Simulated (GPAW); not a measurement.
# Cl K-edge XANES of InCl (Cmcm), part 3 of 3

What does one-electron theory with a core hole give for the Cl K edge of InCl (Cmcm)?

GPAW 26.7.0; X-ray absorption from dipole matrix elements to empty bands, plane-wave PAW LDA.

So far. Step 6 (Excitation energy, Cl atom 3): The total-energy difference is 2825.68 eV. With the free-atom term of -17.80 eV for this edge, the photon energy is 2807.88 eV. Step 7 (Spectrum with HCH, Cl atom 3): Against the first run the r.m.s. difference is 10 %. The highest intensity below 16 eV goes from 1.8 eV (1.79) to 1.8 eV (2.10).

## Step 8: Supercell without a hole, the energy reference

Level of this step: plane-wave PAW DFT, LDA, self-consistent field (GPAW).

The mesh changes for the next run, so it gets a reference energy of its own.

Input file scf.py:

```python
import numpy as np
from ase import Atoms
from ase.parallel import parprint, paropen
from gpaw import GPAW, PW, FermiDirac, Mixer, MixerDif, setup_paths
from gpaw.test import gen
setup_paths.insert(0, '.')
gen('Cl', name='nch1s', xcname='LDA', corehole=(1, 0, 0), write_xml=True)
from gpaw.mpi import world
world.barrier()

atoms = Atoms('In8Cl8',
    cell=[[2.16343599, -6.10763665, 4.43369647],
     [2.16343599, 6.10763665, 4.43369647],
     [-8.65374395, 0, 0]],
    scaled_positions=[[0.23469874, 0.01530126, 0.8125],
     [0.73469874, 0.51530126, 0.0625],
     [0.23469874, 0.01530126, 0.3125],
     [0.73469874, 0.51530126, 0.5625],
     [0.26530126, 0.48469874, 0.9375],
     [0.76530126, 0.98469874, 0.1875],
     [0.26530126, 0.48469874, 0.4375],
     [0.76530126, 0.98469874, 0.6875],
     [0.0345731, 0.7154269, 0.9375],
     [0.5345731, 0.2154269, 0.1875],
     [0.0345731, 0.7154269, 0.4375],
     [0.5345731, 0.2154269, 0.6875],
     [0.4654269, 0.7845731, 0.8125],
     [0.9654269, 0.2845731, 0.0625],
     [0.4654269, 0.7845731, 0.3125],
     [0.9654269, 0.2845731, 0.5625]],
    pbc=True)
atoms.calc = calc = GPAW(legacy_gpaw=True, mode=PW(430), xc='LDA', setups={8: 'nch1s'},
    kpts={'size': (1, 1, 1), 'gamma': True}, occupations=FermiDirac(0.02),
    charge=0, mixer=Mixer(0.1, 5, 50), maxiter=150,
    convergence={'density': 0.0001}, txt='scf.txt')
energy = atoms.get_potential_energy() + calc.get_reference_energy()
ef = calc.get_fermi_level()
out = dict(energy=energy, fermi=ef, forces=atoms.get_forces().tolist())
parprint(f'all-electron energy {energy:.4f} eV, Fermi level {ef:.4f} eV')
ev = np.array([[calc.get_eigenvalues(k, s) for k in range(len(calc.get_ibz_k_points()))] for s in range(calc.get_number_of_spins())])
out['homo'], out['lumo'], out['counts'] = ev[ev < ef].max(), ev[ev > ef].min(), sorted(set((ev < ef).sum((0, 2)).tolist()))
out['filled'] = (ev[:, 0] < ef).sum(1).tolist()
import json
with paropen('out.json', 'w') as f:
    json.dump(out, f)
```

On the command line:

```console
$ OMP_NUM_THREADS=1 mpirun -n 4 gpaw python scf.py
```

Numbers of over 12 decimals in the logs are rounded to 6 here.

The program printed:

```text
Input parameters:
  convergence: {density: 0.0001}
  kpts: {gamma: True,
         size: (1, 1, 1)}
  maxiter: 150
  mixer: {backend: pulay,
          beta: 0.1,
          method: separate,
          nmaxold: 5,
          weight: 50}
  mode: {ecut: 430.0,
         name: pw}
  occupations: {fixmagmom: False,
                name: fermi-dirac,
                width: 0.02}
  setups: {8: nch1s}

Initialize ...

[...]
3s(2) :    -0.760282     1.143215
*s    :     0.239718
3p(5) :    -0.319739     1.008389
*p    :     0.680261
*d    :     0.000000
--------------------------------

Diagonalizing with gridspacing h=0.050

state   all-electron     PAW
-------------------------------
3s:      -0.760282    -0.760987
3p:      -0.319739    -0.320416
*d:                    0.046341
*f:                    0.076040
-------------------------------
all-electron energy -1378884.3023 eV, Fermi level 3.4292 eV
[key lines of the parts left out:]
Converged after 13 iterations.
Dipole moment: (0.000000, -0.000000, -0.000000) |e|*Ang
Free energy:    -56.941869
Fermi level: 3.42919
```

Run time: 12 s. Hardware: 4 MPI ranks of Arm Neoverse N1, shared host; peak memory 0.23 GiB; 47 s of CPU time.

The run finished; it serves as a test, and its numbers are not taken as the result.

## Step 9: Spectrum with FCH, Cl atom 3

Another set-up is tried: k mesh of the field to 1×1×1.

Input file xas.py:

```python
import numpy as np
from ase import Atoms
from ase.parallel import parprint, paropen
from gpaw import GPAW, PW, FermiDirac, Mixer, MixerDif, setup_paths
from gpaw.test import gen
setup_paths.insert(0, '.')
gen('Cl', name='fch1s', xcname='LDA', corehole=(1, 0, 1), write_xml=True)
from gpaw.mpi import world
world.barrier()

atoms = Atoms('In8Cl8',
    cell=[[2.16343599, -6.10763665, 4.43369647],
     [2.16343599, 6.10763665, 4.43369647],
     [-8.65374395, 0, 0]],
    scaled_positions=[[0.23469874, 0.01530126, 0.8125],
     [0.73469874, 0.51530126, 0.0625],
     [0.23469874, 0.01530126, 0.3125],
     [0.73469874, 0.51530126, 0.5625],
     [0.26530126, 0.48469874, 0.9375],
     [0.76530126, 0.98469874, 0.1875],
     [0.26530126, 0.48469874, 0.4375],
     [0.76530126, 0.98469874, 0.6875],
     [0.0345731, 0.7154269, 0.9375],
     [0.5345731, 0.2154269, 0.1875],
     [0.0345731, 0.7154269, 0.4375],
     [0.5345731, 0.2154269, 0.6875],
     [0.4654269, 0.7845731, 0.8125],
     [0.9654269, 0.2845731, 0.0625],
     [0.4654269, 0.7845731, 0.3125],
     [0.9654269, 0.2845731, 0.5625]],
    pbc=True)
atoms.calc = calc = GPAW(legacy_gpaw=True, mode=PW(430), xc='LDA', setups={8: 'fch1s'},
    kpts={'size': (1, 1, 1), 'gamma': True}, occupations=FermiDirac(0.02),
    charge=0, mixer=Mixer(0.1, 5, 50), maxiter=150,
    convergence={'density': 0.0001}, txt='scf.txt')
energy = atoms.get_potential_energy() + calc.get_reference_energy()
ef = calc.get_fermi_level()
out = dict(energy=energy, fermi=ef, forces=atoms.get_forces().tolist())
parprint(f'all-electron energy {energy:.4f} eV, Fermi level {ef:.4f} eV')
ev = np.array([[calc.get_eigenvalues(k, s) for k in range(len(calc.get_ibz_k_points()))] for s in range(calc.get_number_of_spins())])
out['homo'], out['lumo'], out['counts'] = ev[ev < ef].max(), ev[ev > ef].min(), sorted(set((ev < ef).sum((0, 2)).tolist()))
out['filled'] = (ev[:, 0] < ef).sum(1).tolist()

from ase.units import Ha
from gpaw.xas import dipole_matrix_elements
nb = int(calc.get_number_of_electrons() / 2) + 281
top, nb = nb, nb + 8 + nb // 12
nscf = calc.fixed_density(kpts={'size': (2, 2, 2), 'gamma': True}, nbands=nb,
    convergence={'bands': top, 'eigenstates': 1e-5}, maxiter=60, txt='nscf.txt')
cell = atoms.cell.array
ops = [cell.T @ U.T @ np.linalg.inv(cell.T) for U in nscf.wfs.kd.symmetry.op_scc]
filled = [80]  # bands filled in the ground state, by spin
E = np.arange(-6, 34, 0.1)
fwhm = np.interp(E, [4, 25], [0.9, 3.5])
Y, X, zero, highest = 0, 0, 1e9, 1e9
for spin in range(nscf.get_number_of_spins()):
    wfs = nscf.wfs
    A = dipole_matrix_elements(wfs.setups[8])
    eps = np.zeros((wfs.kd.nibzkpts, nb))
    d = np.zeros((3, A.shape[1], wfs.kd.nibzkpts, nb), complex)
    for kpt in wfs.kpt_u:
        if kpt.s == spin and 8 in kpt.P_ani:
            eps[kpt.k] = kpt.eps_n * Ha
            d[:, :, kpt.k] = (kpt.weight * wfs.nspins / 2) ** 0.5 * np.inner(A, kpt.P_ani[8])
    world.sum(eps)
    world.sum(d)
    T = np.einsum('amkn,bmkn->abkn', d, d.conj()).real
    T = sum(np.einsum('ai,ijkn,bj->abkn', R, T, R) for R in ops) / len(ops)
    empty = np.ones_like(eps, bool) & (np.arange(nb) >= filled[spin])
    zero, highest = min(zero, eps[empty].min()), min(highest, eps[:, top - 1].min())
    lines = [(eps, T, empty)] if spin == 0 else lines + [(eps, T, empty)]
for eps, T, empty in lines:
    f = np.einsum('aakn->akn', T).reshape(3, -1)
    x = eps.ravel() - zero
    w = np.interp(x, E, fwhm) / 2.35482
    g = np.exp(-0.5 * ((E[:, None] - x) / w) ** 2) / (w * (2 * np.pi) ** 0.5)
    Y = Y + (f * empty.ravel()) @ g.T
    X = X + (f * ~empty.ravel()) @ g.T
out.update(E=E.round(2).tolist(), xas=Y.tolist(), xes=X.tolist(), zero=zero, valid=highest - zero, nk=len(eps), nb=nb)
for i in range(0, len(E), 10):
    parprint(f'{E[i]:7.2f}', *(f'{v:10.3e}' for v in Y[:, i]))
import json
with paropen('out.json', 'w') as f:
    json.dump(out, f)
```

On the command line:

```console
$ OMP_NUM_THREADS=1 mpirun -n 4 gpaw python xas.py
```

The program printed:

```text
Input parameters:
  convergence: {density: 0.0001}
  kpts: {gamma: True,
         size: (1, 1, 1)}
  maxiter: 150
  mixer: {backend: pulay,
          beta: 0.1,
          method: separate,
          nmaxold: 5,
          weight: 50}
  mode: {ecut: 430.0,
         name: pw}
  occupations: {fixmagmom: False,
                name: fermi-dirac,
                width: 0.02}
  setups: {8: fch1s}

Initialize ...

[...]
3s:      -1.303438    -1.304343
3p:      -0.820961    -0.822054
*d:                   -0.151956
*f:                   -0.015229
-------------------------------
all-electron energy -1376063.1333 eV, Fermi level 3.3106 eV
  -6.00  4.286e-62  6.494e-61  6.778e-63
  -5.00  9.646e-46  1.507e-44  3.713e-46
  -4.00  2.309e-32  3.740e-31  2.188e-32
  -3.00  5.891e-22  9.949e-21  1.381e-21
[...]
32.00  1.461e-06  1.358e-06  1.660e-06
  33.00  1.621e-06  1.440e-06  1.656e-06
[key lines of the parts left out:]
Converged after 15 iterations.
Dipole moment: (-0.920603, 1.308179, -0.552421) |e|*Ang
Free energy:    -71.841839
Fermi level: 3.31061
```

It took 9.7 min on 4 MPI ranks; peak memory 0.62 GiB; 39 min of CPU time.

The run finished. A setting was moved off its sound value on purpose, so it serves as a test and not as the result.

The fault put into the input: the field is made at the zone centre alone.

Against the first run the r.m.s. difference is 1 %. The highest intensity below 16 eV goes from 1.8 eV (1.79) to 1.7 eV (1.81).

```
E (eV)  first run  this run
  -2.0       0.00      0.00
  -0.5       0.07      0.07
   1.0       1.30      1.31
   2.5       1.02      1.01
   4.0       0.78      0.79
   5.5       0.47      0.47
   7.0       0.48      0.47
   8.5       0.87      0.86
  10.0       0.95      0.95
  11.5       1.11      1.12
  13.0       1.13      1.13
  14.5       1.17      1.17
  16.0       1.25      1.25
  17.5       1.25      1.25
  19.0       1.16      1.16
  20.5       1.00      1.00
  22.0       0.96      0.96
  23.5       1.04      1.04
  25.0       1.11      1.12
  26.5       1.06      1.07
  28.0       0.99      0.99
  29.5       0.93      0.93
  31.0       0.88      0.88
```

## Step 10: What the core hole does

Both curves are counted from their own zero, so only the shift of weight within the empty states shows.

```
E (eV)  no hole   FCH
  -2.0     0.00  0.00
  -1.0     0.00  0.00
   0.0     0.19  0.46
   1.0     1.23  1.30
   2.0     2.13  1.66
   3.0     1.34  0.74
   4.0     1.11  0.78
   5.0     0.97  0.53
   6.0     0.54  0.42
   7.0     0.42  0.48
   8.0     0.55  0.73
   9.0     0.80  0.94
  10.0     0.88  0.95
  11.0     0.85  1.03
  12.0     0.93  1.16
  13.0     0.91  1.13
  14.0     1.01  1.14
  15.0     1.07  1.20
  16.0     1.07  1.25
  17.0     1.11  1.25
  18.0     1.15  1.23
  19.0     1.15  1.16
  20.0     1.09  1.05
  21.0     0.98  0.97
  22.0     0.89  0.96
  23.0     0.88  1.00
  24.0     0.93  1.07
  25.0     1.01  1.11
  26.0     1.05  1.09
  27.0     1.04  1.04
  28.0     0.97  0.99
  29.0     0.89  0.95
  30.0     0.82  0.91
  31.0     0.80  0.88
  32.0     0.80  0.88
```

With each curve scaled to its own mean, the area from −2 to 6 eV with the hole is 5.7 against 7.3, and the centre of weight from −1 to 20 eV moves by +0.7 eV (first and strongest maxima below 20 eV: 2.3 eV (2.30), 9.7 eV (0.89) and 18.5 eV (1.16) without the hole, 1.8 eV (1.79), 12.2 eV (1.17) and 16.6 eV (1.26) with it): the weight at the onset falls, probably as the absorber's own filled states drop away from the neighbours' empty ones and mix less with them.

## Step 11: Results

- absorber and edge: Cl K, atom 3 of the ground-state input (counted from 1)
- surroundings: 1 In at 2.82 Å and 4 In at 3.16 Å (distorted square pyramidal, site symmetry m2m)
- highest intensity below 16 eV: 1.8 eV above the zero, height 1.79
- photon energy of the zero, with the added terms: 2807.9 eV (raw 2825.7 eV; LDA puts this hole about 10 eV below PBE, itself good to a few eV)

**Reading.** The Cl K edge of atom 3, with 1 In at 2.82 Å and 4 In at 3.16 Å (distorted square pyramidal, site symmetry m2m), has its highest intensity of the first 16 eV at 1.8 eV above the zero, near 2810 eV in photon energy (LDA puts this hole about 10 eV below PBE, itself good to a few eV), 1.8 times the mean level of the first 20 eV (Gaussian full width 0.9 eV up to 4 eV, rising linearly to 3.5 eV at 25 eV). With each curve scaled to its own mean, the area from −2 to 6 eV with the hole is 5.7 against 7.3, and the centre of weight from −1 to 20 eV moves by +0.7 eV (first and strongest maxima below 20 eV: 2.3 eV (2.30), 9.7 eV (0.89) and 18.5 eV (1.16) without the hole, 1.8 eV (1.79), 12.2 eV (1.17) and 16.6 eV (1.26) with it): the weight at the onset falls, probably as the absorber's own filled states drop away from the neighbours' empty ones and mix less with them. The neutral-cell energy lies +0.0 eV from the charged-cell zero, a gap made of the charged-cell error and of where the added electron settles. Changing the core hole from full to half alters the shape by 10 % r.m.s., a modest effect on the whole. At the Cl K edge of atom 3 polarisation matters most near 1.8 eV, where the curves differ by 1.2 on this scale. The gap reads 1.09 to 1.60 eV on different meshes, so it is partly a figure of the sampling, and the zero with it. The mesh is coarse (0.44 Å⁻¹ between points), so small maxima may be mesh ripples. The structure is a computed Materials Project entry and may be a hypothetical form.

[Banner, clock and machine lines of the logs are left out without a mark of their own.]

[Logs are printed without paths, hosts, clocks, repeated set-up lines and the standing remarks that a program may print on its own settings, such as how far it seeks lower states.]

[Hosts, paths, dates, database ids (printed as entryN), source tags and the programs' standing remarks are cut or masked in the printed files.]

[Lists of maxima count a maximum above −3 eV only where it reaches 4 % of the highest in the window and stands out from its surroundings by 2 % of it (1.5 % where it reaches 55 %); shoulders and weaker maxima are passed over, and of the rest the first, up to two pre-edge ones and the few strongest are named.]
